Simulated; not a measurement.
**Levels of theory for the phonons of SnTe (Fm-3m)**

Aim: how much do the phonons of SnTe (Fm-3m) hang on the functional and the potentials, and what does each cost?

Calculated with an electronic-structure code; DFT PBEsol, scalar-relativistic, plane waves, PAW, in the first sound run; inputs show where later runs differ.

The database entry behind the starting cell differs from later determinations by our own check (about 0.3 % short), so it need not match the best structure at ambient conditions.

**1. The structure**

Symmetry: Fm-3m, No. 225, cubic system. The conventional cell has a = 6.302 Å, b = 6.302 Å, c = 6.302 Å, α = 90.00°, β = 90.00°, γ = 90.00°. Sn has 6 Te at 3.15 Å nearest. Nearest to Te lie 6 Sn at 3.15 Å. Farther neighbours and most contacts between anions are not listed.

Coordinates:

```cif
data_structure
_symmetry_space_group_name_H-M 'P 1'
_symmetry_Int_Tables_number 1
_cell_length_a 4.4560
_cell_length_b 4.4560
_cell_length_c 4.4560
_cell_angle_alpha 60.000
_cell_angle_beta 60.000
_cell_angle_gamma 60.000
_cell_volume 62.56
loop_
_atom_site_label
_atom_site_type_symbol
_atom_site_fract_x
_atom_site_fract_y
_atom_site_fract_z
_atom_site_occupancy
Sn1 Sn 0.00000 0.00000 0.00000 1
Te2 Te 0.50000 0.50000 0.50000 1
```

**2. Relaxation**

The cell and atoms are relaxed, since residual forces and stress would shift the frequencies.

The input, input.yaml:

```yaml
crystal:
  lattice:
    - [0.0, 3.15085, 3.15085]
    - [3.15085, 0.0, 3.15085]
    - [3.15085, 3.15085, 0.0]
  atoms:
    - { symbol: Sn, position: [0.0, 0.0, 0.0] }
    - { symbol: Te, position: [0.5, 0.5, 0.5] }
kpoints:
  mp_grid: { grid: [8, 8, 8] }
hamiltonian:
  xc: pbesol
scf:
  occupations: { method: gaussian, width: 0.01 }
output:
  forces: true
  stress: true
  eigenvalues: true
relax:
  adjacent_minimum: "off"
  f_tol: 0.005
  max_steps: 80
  cell: { stress_tol: 0.05 }
```

The run is started by

```console
$ dft run input.yaml --threads 4 --pin off --max-ram 16384MiB --backend cpu --events-out ev --progress --plain --runs-dir out
```

Numbers of over 12 decimals in the logs are rounded to 6 here.

The program printed:

```text
Engine: dft, aarch64-unknown-linux-gnu
Pseudopotentials: kind: paw
Pseudopotential: Sn, paw, valence charge 14, recommended cutoff 420 eV (normal), Sn.paw
Pseudopotential: Te, paw, valence charge 16, recommended cutoff 420 eV (normal), Te.paw
Functional definition: PBEsol
  exchange = pbesol_x
  correlation = pbesol_c
Crystal: 2 atoms, lattice volume = 62.562 Å³
Basis set: ecut = 420 eV, 1243 PW (Γ), exchange–correlation on 60×60×60 points (8 copies of the dense FFT grid, shifted against one another)
Bands: 19, of which v1, the nominal top of the filled ones, is band 15 counted from 1 (14 counted from 0)
Symmetry: 48 space group operations
Space group: Fm-3m (ITA 225), of the structure as read, at distance tolerance 4.0e-5 Å
k-points: 29 of 512
Non-local potential: Sn, projectors of the file, l = 0: 2, l = 1: 2, l = 2: 2, l = 3: 2
Non-local potential: Te, projectors of the file, l = 0: 2, l = 1: 2, l = 2: 2, l = 3: 2
PAW form: soft (Blöchl's): semilocal exchange-correlation on the pseudo side does not see the compensation charge
PAW frozen core: Sn, regenerated for the run's functional, and the local potential with it (the file was generated under x = pbe(κ = 0.804, μ = 0.219515), c = pbe(β = 0.066725))
PAW frozen core: Te, regenerated for the run's functional, and the local potential with it (the file was generated under x = pbe(κ = 0.804, μ = 0.219515), c = pbe(β = 0.066725))
PAW one-centre angular grid: Sn, 590 points (default); XC on 64 Gauss nodes
PAW one-centre angular grid: Te, 590 points (default); XC on 64 Gauss nodes
Initial density: superposition of atomic densities (neutral atoms: chi_scale 0, normalization atom), corrected by the library's trained network
Initial wavefunctions: pseudopotential atomic-orbital guess
Functional: x = pbesol(κ = 0.804, μ = 0.123457), c = pbesol(β = 0.046)
SCF iter   1: F=—  HF=-12851.850830 eV  |F-HF|=—  |Δ(HF+E_count)|=         —  Δρ=2.26e-3  dr2=2.53e-3  ethr=1.77e-3  ⟨swp⟩=6.5  Hψ=2945  notcnv=0
preconditioner: auto → none  [insulator: Δε(μ)=0.150 eV  Ē_g=8.642 eV  σ=0.010 eV  W_gap=1.00  n_scr=14 (ndim 8)  ℏωp=14.8 eV  f_vac=0.009  D(μ)=0.00/eV (n_scr^D=0)  ε∞_Penn≈4.0]
SCF iter   2: F=—  HF=-12851.847739 eV  |F-HF|=—  |Δ(HF+E_count)|=   3.09e-3  Δρ=8.24e-4  dr2=3.41e-4  ethr=8.43e-6  ⟨swp⟩=2.4  Hψ=1202  notcnv=0
SCF iter   3: F=—  HF=-12851.847733 eV  |F-HF|=—  |Δ(HF+E_count)|=   5.66e-6  Δρ=1.82e-4  dr2=1.91e-5  ethr=1.14e-6  ⟨swp⟩=2.0  Hψ=1102  notcnv=0
SCF iter   4: F=—  HF=-12851.847730 eV  |F-HF|=—  |Δ(HF+E_count)|=   3.22e-6  Δρ=1.02e-4  dr2=6.94e-6  ethr=6.36e-8  ⟨swp⟩=2.0  Hψ=986  notcnv=0
SCF iter   5: F=—  HF=-12851.847726 eV  |F-HF|=—  |Δ(HF+E_count)|=   4.35e-6  Δρ=3.49e-5  dr2=7.42e-7  ethr=2.31e-8  ⟨swp⟩=2.0  Hψ=986  notcnv=0
SCF iter   6: F=-12851.847725 eV  HF=-12851.847725 eV  |F-HF|=1.13e-8  |Δ(HF+E_count)|=   5.90e-7  Δρ=3.96e-6  dr2=8.89e-9  ethr=3.33e-10  ⟨swp⟩=6.3  Hψ=2740  notcnv=0
SCF 1 converged in 6 iterations: F = -12851.847725 eV  dr2 = 8.89e-9
  greatest PAW one-centre occupation: 0.998 electrons in one spin orbital (limit 2), on the Te atom at site 1 (counted from 0), in its partial waves of l = 2
relax step   1: F+E_penalty+E_count = -12851.84772531 eV  Δ(F+E_penalty+E_count) = +0.000e0 eV  max|allowed force component| = 1.821e-29 eV/Å  Δτ_max = 0.0000 Å  P = -0.300 GPa  Ω = 62.562 Å³  (6 SCF iters, dr2 threshold 1.00e-7 eV, accepted)
Crystal: 2 atoms, lattice volume = 62.018 Å³
Initial density: handed on by an earlier stage of this run
Initial wavefunctions: those handed on with the density
iter 1 solved again at ethr=5.00e-7 eV; its pass at ethr=3.10e-3 eV (dr2=1.50e-4 eV) is discarded
SCF iter   1: F=—  HF=-12851.848167 eV  |F-HF|=—  |Δ(HF+E_count)|=         —  Δρ=2.30e-4  dr2=6.90e-5  ethr=5.00e-7  ⟨swp⟩=3.0  Hψ=3610  notcnv=0
preconditioner: auto → none  [insulator: Δε(μ)=0.168 eV  Ē_g=8.688 eV  σ=0.010 eV  W_gap=1.00  n_scr=14 (ndim 8)  ℏωp=14.9 eV  f_vac=0.004  D(μ)=0.00/eV (n_scr^D=0)  ε∞_Penn≈3.9]
SCF iter   2: F=—  HF=-12851.848150 eV  |F-HF|=—  |Δ(HF+E_count)|=   1.66e-5  Δρ=1.08e-4  dr2=1.39e-5  ethr=2.30e-7  ⟨swp⟩=1.2  Hψ=558  notcnv=0
iter 3 did not close the SCF: its close was put off for the readings that it lacked (scf_convergence_deferred on its scf_iter line)
SCF iter   3: F=-12851.848148 eV  HF=-12851.848148 eV  |F-HF|=2.56e-8  |Δ(HF+E_count)|=   2.42e-6  Δρ=1.06e-5  dr2=3.28e-8  ethr=4.63e-8  ⟨swp⟩=2.0  Hψ=658  notcnv=0
iter 4 did not close the SCF: its close was put off for the readings that it lacked (scf_convergence_deferred on its scf_iter line)
SCF iter   4: F=-12851.848148 eV  HF=-12851.848148 eV  |F-HF|=1.66e-9  |Δ(HF+E_count)|=   6.05e-8  Δρ=2.56e-6  dr2=1.59e-9  ethr=1.09e-10  ⟨swp⟩=2.1  Hψ=908  notcnv=0
iter 5 did not close the SCF: its close was put off for the readings that it lacked (scf_convergence_deferred on its scf_iter line)
SCF iter   5: F=-12851.848148 eV  HF=-12851.848148 eV  |F-HF|=1.36e-10  |Δ(HF+E_count)|=   1.96e-9  Δρ=4.20e-7  dr2=1.58e-10  ethr=5.29e-12  ⟨swp⟩=2.1  Hψ=991  notcnv=0
SCF iter   6: F=-12851.848148 eV  HF=-12851.848148 eV  |F-HF|=3.64e-12  |Δ(HF+E_count)|=  4.91e-11  Δρ=9.04e-8  dr2=2.66e-12  ethr=1.00e-12  ⟨swp⟩=1.0  Hψ=1655  notcnv=0
SCF 2 converged in 6 iterations: F = -12851.848148 eV  dr2 = 2.66e-12
relax step   2: F+E_penalty+E_count = -12851.84814809 eV  Δ(F+E_penalty+E_count) = -4.228e-4 eV  max|allowed force component| = 7.231e-30 eV/Å  Δτ_max = 0.0000 Å  P = +0.114 GPa  Ω = 62.018 Å³  energy of the carried Pulay correction = +1.024e-4 eV  (6 SCF iters, dr2 threshold 2.00e-7 eV, accepted)
Crystal: 2 atoms, lattice volume = 62.167 Å³
iter 1 solved again at ethr=3.62e-8 eV; its pass at ethr=3.10e-3 eV (dr2=1.09e-5 eV) is discarded
SCF iter   1: F=—  HF=-12851.848175 eV  |F-HF|=—  |Δ(HF+E_count)|=         —  Δρ=6.33e-5  dr2=5.27e-6  ethr=3.62e-8  ⟨swp⟩=3.0  Hψ=3555  notcnv=0
preconditioner: auto → none  [insulator: Δε(μ)=0.160 eV  Ē_g=8.677 eV  σ=0.010 eV  W_gap=1.00  n_scr=14 (ndim 8)  ℏωp=14.9 eV  f_vac=0.005  D(μ)=0.00/eV (n_scr^D=0)  ε∞_Penn≈3.9]
SCF iter   2: F=—  HF=-12851.848173 eV  |F-HF|=—  |Δ(HF+E_count)|=   2.41e-6  Δρ=2.98e-5  dr2=1.06e-6  ethr=1.76e-8  ⟨swp⟩=1.2  Hψ=558  notcnv=0
iter 3 did not close the SCF: its close was put off for the readings that it lacked (scf_convergence_deferred on its scf_iter line)
SCF iter   3: F=-12851.848173 eV  HF=-12851.848173 eV  |F-HF|=2.00e-9  |Δ(HF+E_count)|=   1.84e-7  Δρ=2.94e-6  dr2=2.45e-9  ethr=3.53e-9  ⟨swp⟩=2.0  Hψ=668  notcnv=0
iter 4 did not close the SCF: its close was put off for the readings that it lacked (scf_convergence_deferred on its scf_iter line)
SCF iter   4: F=-12851.848173 eV  HF=-12851.848173 eV  |F-HF|=1.31e-10  |Δ(HF+E_count)|=   4.40e-9  Δρ=6.96e-7  dr2=1.16e-10  ethr=8.18e-12  ⟨swp⟩=2.1  Hψ=916  notcnv=0
iter 5 did not close the SCF: its close was put off for the readings that it lacked (scf_convergence_deferred on its scf_iter line)
SCF iter   5: F=-12851.848173 eV  HF=-12851.848173 eV  |F-HF|=5.46e-12  |Δ(HF+E_count)|=  1.47e-10  Δρ=1.04e-7  dr2=1.11e-11  ethr=1.00e-12  ⟨swp⟩=2.5  Hψ=857  notcnv=0
SCF iter   6: F=-12851.848173 eV  HF=-12851.848173 eV  |F-HF|=3.64e-12  |Δ(HF+E_count)|=  1.82e-12  Δρ=2.11e-8  dr2=1.39e-13  ethr=1.00e-12  ⟨swp⟩=1.3  Hψ=1233  notcnv=0
SCF 3 converged in 6 iterations: F = -12851.848173 eV  dr2 = 1.39e-13
relax step   3: F+E_penalty+E_count = -12851.84817260 eV  Δ(F+E_penalty+E_count) = -2.451e-5 eV  max|allowed force component| = 7.691e-30 eV/Å  Δτ_max = 0.0000 Å  P = -0.001 GPa  Ω = 62.167 Å³  energy of the carried Pulay correction = +7.420e-5 eV  (6 SCF iters, dr2 threshold 3.27e-8 eV, accepted)
Initial wavefunctions: pseudopotential atomic-orbital guess (no wavefunctions were taken with the density)
iter 1 solved again at ethr=1.41e-7 eV; its pass at ethr=3.10e-3 eV (dr2=4.23e-5 eV) is discarded
SCF iter   1: F=—  HF=-12851.848084 eV  |F-HF|=—  |Δ(HF+E_count)|=         —  Δρ=7.32e-6  dr2=4.90e-9  ethr=1.41e-7  ⟨swp⟩=3.3  Hψ=4482  notcnv=0
eigensolver tolerance schedule: the retry pair's looser diagonalisation over-reported the residual by 8640.37 of it (diagonalisation noise at 0.65 of the residual, at the tolerance the schedule requests for it); recorded, not acted on — ethr = c·dr2/N_el stays at c = 1.0e-1
SCF iter   2: F=—  HF=-12851.848085 eV  |F-HF|=—  |Δ(HF+E_count)|=   1.09e-6  Δρ=3.44e-6  dr2=1.11e-9  ethr=1.63e-11  ⟨swp⟩=3.4  Hψ=1205  notcnv=0
SCF iter   3: F=—  HF=-12851.848085 eV  |F-HF|=—  |Δ(HF+E_count)|=   1.66e-9  Δρ=4.67e-7  dr2=2.85e-11  ethr=3.71e-12  ⟨swp⟩=2.0  Hψ=986  notcnv=0
iter 4 did not close the SCF: its close was put off for the readings that it lacked (scf_convergence_deferred on its scf_iter line)
SCF iter   4: F=-12851.848085 eV  HF=-12851.848085 eV  |F-HF|=1.82e-12  |Δ(HF+E_count)|=  4.18e-11  Δρ=1.03e-7  dr2=2.35e-12  ethr=1.00e-12  ⟨swp⟩=1.0  Hψ=551  notcnv=0
iter 5 did not close the SCF: its close was put off for the readings that it lacked (scf_convergence_deferred on its scf_iter line)
SCF iter   5: F=-12851.848085 eV  HF=-12851.848085 eV  |F-HF|=3.64e-12  |Δ(HF+E_count)|=  3.64e-12  Δρ=1.32e-8  dr2=4.68e-14  ethr=1.00e-12  ⟨swp⟩=1.0  Hψ=551  notcnv=0
iter 6 did not close the SCF: its close was put off for the readings that it lacked (scf_convergence_deferred on its scf_iter line)
SCF iter   6: F=-12851.848085 eV  HF=-12851.848085 eV  |F-HF|=1.82e-12  |Δ(HF+E_count)|=  3.64e-12  Δρ=1.49e-9  dr2=1.92e-15  ethr=1.00e-12  ⟨swp⟩=1.0  Hψ=551  notcnv=0
iter 7 did not close the SCF: its close was put off for the readings that it lacked (scf_convergence_deferred on its scf_iter line)
SCF iter   7: F=-12851.848085 eV  HF=-12851.848085 eV  |F-HF|=3.64e-12  |Δ(HF+E_count)|=  3.64e-12  Δρ=3.44e-10  dr2=2.60e-17  ethr=1.00e-12  ⟨swp⟩=1.0  Hψ=551  notcnv=0
SCF iter   8: F=-12851.848085 eV  HF=-12851.848085 eV  |F-HF|=3.64e-12  |Δ(HF+E_count)|=    0.00e0  Δρ=1.01e-10  dr2=2.06e-18  ethr=1.00e-12  ⟨swp⟩=2.6  Hψ=1536  notcnv=0
SCF 4 converged in 8 iterations: F = -12851.848085 eV  dr2 = 2.06e-18
relax step   4: F+E_penalty+E_count = -12851.84808463 eV  Δ(F+E_penalty+E_count) = +8.797e-5 eV  max|allowed force component| = 1.075e-29 eV/Å  Δτ_max = 0.0000 Å  P = -0.001 GPa  Ω = 62.167 Å³  stress off target by 1.16e-3 GPa  SCF on the basis re-selected at this cell (its energy is not comparable with the rows above)  (8 SCF iters)
basis re-selected at this cell: Δ(F+E_penalty+E_count) = +8.797e-5 eV, ΔP = +0.000 GPa vs the last step (what re-selecting the basis moved, of the pressure what is left beyond the Pulay correction that the steps carried, after the strain that the cell walked since its last selection, with what the two solves' SCF thresholds leave and, on support functions, any second-order correction that the steps lacked; it is no m [...]
SCF converged after 8 iterations
Free energy (F): -12851.848085 eV
Harris-Foulkes:  -12851.848085 eV  (|F-HF|=3.64e-12)
Internal energy: -12851.848085 eV  (E = F + TS)
E sigma→0 (E₀):  -12851.848085 eV
Fermi energy:    9.652369 eV
--- Per-component energies (eV) ---
  E_band       = -354.235849
  E_kinetic    = 366.918510
  E_local      = -2146.816686  (includes V_loc(G=0)·N_el)
  E_nonlocal   = -338.808463
  E_hartree    = 1348.238630
  E_xc         = -503.610171
  E_vxc        = -202.033003  (∫ρ·V_xc dr)
  E_paw        = -8646.754150  (= ΣΔE_a)
  E_vpaw       = -729.973309  (= ΣTr[D̂ρ^β])
  E_aug_tail   = -0.000158  (compensation charges beyond the density's cutoff)
  E_ewald      = -2931.675252
  E_core_change = 0.659655  (= ΣΔE_core)
  E_smearing   = -0.000000  (= −TS)
  E_closure    = 0.000000  (closes the sum)
  Σ components = -12851.848085   (vs F -12851.848085, Δ=0.00e0)
--- Forces (eV/Å), atoms counted from 1 ---
  atom   1  Sn    -0.00000000     0.00000000    -0.00000000
  atom   2  Te     0.00000000    -0.00000000     0.00000000
  max |Σ_I F_I| component: 2.06e-29 eV/Å
--- Stress (GPa, compression-positive) ---
       -0.001165      -0.000000      -0.000000
       -0.000000      -0.001165      -0.000000
       -0.000000       0.000000      -0.001165
  P = ⅓ Tr σ = -0.0012 GPa (-0.012 kbar)
--- Band table (eV; the first three rows and the last of 29) ---
  k-point 0: bands = [... 11 lower, 4.9325, 7.4781, 7.4781, 7.4781, 12.9728, 12.9728, 12.9728, 14.3557]
  k-point 1: bands = [... 11 lower, 4.2148, 7.5006, 7.5006, 7.9779, 12.2902, 12.2902, 12.3106, 14.2667]
  k-point 2: bands = [... 11 lower, 2.9221, 7.5833, 7.5833, 8.6650, 11.1842, 11.1842, 11.2357, 14.6842]
  k-point 28: bands = [... 11 lower, 2.2181, 4.7444, 4.7444, 8.8130, 10.4520, 14.2070, 14.2070, 15.6968]
--- Relaxed structure (3 steps of the walk, 3 accepted, 1 SCFs on fresh bases) ---
  F+E_penalty+E_count = -12851.84808463 eV   max|allowed force component| = 1.075e-29 eV/Å   (the final SCF, on the basis selected at the relaxed cell)
  cell:  # Å, volume = 62.1673 Å³
    - [0, 3.144203, 3.144203]
    - [3.144203, 0, 3.144203]
    - [3.144203, 3.144203, 0]
  atoms:
    - { symbol: Sn, position: [0, 0, 0] }
    - { symbol: Te, position: [0.5, 0.5, 0.5] }
```

It took 3.2 s on 4 threads of Arm Neoverse V1, shared host; peak memory 0.38 GiB; 11 s of CPU time.

Step by step:

```tsv
step	energy less that of the first step (eV)	largest force component (eV/Å)	pressure (GPa)	volume (Å³)
1	0.0000	0.0000	-0.30	62.56
2	-0.0004	0.0000	0.11	62.02
3	-0.0004	0.0000	0.00	62.17
4*	-0.0004	0.0000	0.00	62.17
```

Relaxation steps marked * repeat the geometry before them on a plane-wave basis chosen anew for their cell, so energy and pressure can jump there.

The run keeps the 48 symmetry operations that it works with, so distortions that break them were not tested.

```tsv
conventional cell, symmetrised	before	after	change
a (Å)	6.302	6.288	-0.2 %
b (Å)	6.302	6.288	-0.2 %
c (Å)	6.302	6.288	-0.2 %
volume (Å³/atom)	31.28	31.08	-0.6 %
```

Final coordinates:

```xyz
2
Lattice="0.0000 3.1442 3.1442 3.1442 0.0000 3.1442 3.1442 3.1442 0.0000" Properties=species:S:1:pos:R:3 pbc="T T T"
Sn    0.0000    0.0000    0.0000
Te    3.1442    3.1442    3.1442
```

This step gave:

- pressure: -0.001165 GPa
- gap on the k-mesh: 0.1599 eV
- volume per atom: 31.08 Å³
- direct gap on mesh: 0.1599 eV

In this step the volume went from 31.28 to 31.08 Å³/atom.

**3. Relaxing to small forces for the phonons**

Phonons need a cell at rest on their own settings, so the relaxation is repeated with tight tolerances on forces and stress on the k mesh and occupations of the first response run.

input.yaml, the sections that differ from step 2:

```yaml
crystal:
  lattice:
    - [0.0, 3.1442028973, 3.1442028973]
    - [3.1442028973, 0.0, 3.1442028973]
    - [3.1442028973, 3.1442028973, 0.0]
  atoms:
    - { symbol: Sn, position: [0.0, 0.0, 0.0] }
    - { symbol: Te, position: [0.5, 0.5, 0.5] }
relax:
  adjacent_minimum: "off"
  f_tol: 0.001
  max_steps: 60
  cell: { stress_tol: 0.01 }
# kpoints, hamiltonian, scf, output: as in step 2
```

The program printed:

```text
[...]
Crystal: 2 atoms, lattice volume = 62.167 Å³
Basis set: ecut = 420 eV, 1243 PW (Γ), exchange–correlation on 60×60×60 points (8 copies of the dense FFT grid, shifted against one another)
Bands: 19, of which v1, the nominal top of the filled ones, is band 15 counted from 1 (14 counted from 0)
Symmetry: 48 space group operations
[...]
k-points: 29 of 512
[...]
k-point 28: bands = [... 11 lower, 2.2181, 4.7444, 4.7444, 8.8130, 10.4520, 14.2070, 14.2070, 15.6968]
--- Relaxed structure (1 steps of the walk, 1 accepted, 1 SCFs on fresh bases) ---
[...]
cell:  # Å, volume = 62.1673 Å³
    - [0.0, 3.1442028973, 3.1442028973]
    - [3.1442028973, 0.0, 3.1442028973]
    - [3.1442028973, 3.1442028973, 0.0]
  atoms:
    - { symbol: Sn, position: [0.0, 0.0, 0.0] }
    - { symbol: Te, position: [0.5, 0.5, 0.5] }
[key lines of the parts left out:]
SCF converged after 9 iterations
Free energy (F): -12851.848085 eV
Fermi energy:    9.652369 eV
P = ⅓ Tr σ = -0.0012 GPa (-0.012 kbar)
```

Wall time 2.4 s (4 threads); peak memory 0.38 GiB; 6.8 s of CPU time.

Little changed from the start: no atom moved by 0.005 Å and no cell edge by 0.1 %.

The forces vanish by symmetry and the pressure is -0.001 GPa, within the tolerances set. The cell now holds 31.08 Å³/atom.

**4. Phonons at this level, cutoff 420 eV, spin none**

Phonons at the base level, against which the other rungs are read.

input.yaml, as its differences from that of step 3:

```diff
@@ -15,9 +15,4 @@
 output:
-  forces: true
-  stress: true
   eigenvalues: true
-relax:
-  adjacent_minimum: "off"
-  f_tol: 0.001
-  max_steps: 60
-  cell: { stress_tol: 0.01 }
+phonons:
+  method: dfpt
```

The program printed:

```text
[...]
Crystal: 2 atoms, lattice volume = 62.167 Å³
Basis set: ecut = 420 eV, 1243 PW (Γ), exchange–correlation on 60×60×60 points (8 copies of the dense FFT grid, shifted against one another)
Bands: 19, of which v1, the nominal top of the filled ones, is band 15 counted from 1 (14 counted from 0)
Symmetry: 48 space group operations
k-points: 59 of 512 (irreducible under 8 space group operations, time reversal used)
[...]
SCF iter   1: F=—  HF=-12851.851075 eV  |F-HF|=—  |Δ(HF+E_count)|=         —  Δρ=2.28e-3  dr2=2.48e-3  ethr=1.77e-3  ⟨swp⟩=6.5  Hψ=6034  notcnv=0
[...]
SCF iter   8: F=-12851.848085 eV  HF=-12851.848085 eV  |F-HF|=7.28e-12  |Δ(HF+E_count)|=  1.09e-11  Δρ=1.08e-7  dr2=7.20e-12  ethr=1.00e-12  ⟨swp⟩=6.3  Hψ=4856  notcnv=0
SCF 1 converged in 8 iterations: F = -12851.848085 eV  dr2 = 7.20e-12
[...]
DFPT response loops at Γ: preconditioner auto → Resta (q_TF=auto, 2.416 Å⁻¹)  ε∞=19.4 (no band partly filled); β = 1.00, the filter's whole step (`scf.mixing.beta` (0.50) is not read by the response loops at its default; to damp them type it under 1.00, their step now; it binds the ground state too); Broyden in place of MSR1
SCF converged after 8 iterations
Free energy (F): -12851.848085 eV
[...]
Internal energy: -12851.848085 eV  (E = F + TS)
E sigma→0 (E₀):  -12851.848085 eV
Fermi energy:    9.652368 eV
[...]
--- Band table (eV; the first three rows and the last of 59) ---
  k-point 0: bands = [... 11 lower, 4.9325, 7.4781, 7.4781, 7.4781, 12.9728, 12.9728, 12.9728, 14.3557]
  k-point 1: bands = [... 11 lower, 4.2148, 7.5006, 7.5006, 7.9779, 12.2902, 12.2902, 12.3106, 14.2667]
  k-point 2: bands = [... 11 lower, 2.9221, 7.5833, 7.5833, 8.6650, 11.1842, 11.1842, 11.2357, 14.6842]
  k-point 58: bands = [... 11 lower, 2.2181, 4.7444, 4.7444, 8.8130, 10.4520, 14.2070, 14.2070, 15.6968]
--- Phonons (Γ-DFPT): 2 representative perturbations + reference, on 59 of 512 k-points (Σ response iterations 6) ---
  k mesh reduced under 8 symmetry operations, with k and −k counted as one. Each operation leaves every solved perturbation unchanged. A smaller set is not used because it would not reduce the number of displacements times k-points to solve
  ASR residual: 2.868e-4 → 0.000e0 eV/Å²; symmetrization residual: 8.490e-5 eV/Å²
  ASR residual per site (eV/Å²): 1.71e-4 2.87e-4
  Γ frequencies (cm⁻¹): -22.62 -22.62 -22.62 0.00 0.00 0.00
  non-analytic LO–TO correction: not included (Born effective charges unavailable; polar crystals: no LO–TO splitting at Γ)
```

The job ended after 6.3 s (4 threads; peak memory 0.55 GiB; 23 s of CPU time).

Numbers from this step:

```yaml
sum_rule_residual_before_enforcement: 2.87e-4 eV/Å²
point_group: m-3m
highest_optical_mode_at_the_zone_centre_no_lo_to_term: -22.62 cm⁻¹
lowest_optical_zone_centre_mode: -22.62 cm⁻¹
```

Without the LO-TO term. Patterns of degenerate modes are one choice out of their space. Modes at Γ, with each element's share of the kinetic energy (negative means imaginary):

```tsv
mode	frequency (cm⁻¹)	symmetry	Sn %	Te %
1	-22.6	T1u	52	48
2	-22.6	T1u	52	48
3	-22.6	T1u	52	48
4	0.0	acoustic	48	52
5	0.0	acoustic	48	52
6	0.0	acoustic	48	52
```

Displacements in mode 1 (-22.6 cm⁻¹), the largest set to 1:
```
Sn1  0.00  0.00  1.00
Te2  0.00  0.00 -0.93
```

Acoustic zeros apart, the lowest mode solved is imaginary, 22.6i cm⁻¹, so the energy falls along it.

[end of part 1 of 3]

[Logs are printed without paths, hosts, clocks, repeated set-up lines and the standing remarks that a program may print on its own settings, such as how far it seeks lower states.]

[Hosts, paths, dates, database ids (printed as entryN), source tags and the programs' standing remarks are cut or masked in the printed files.]
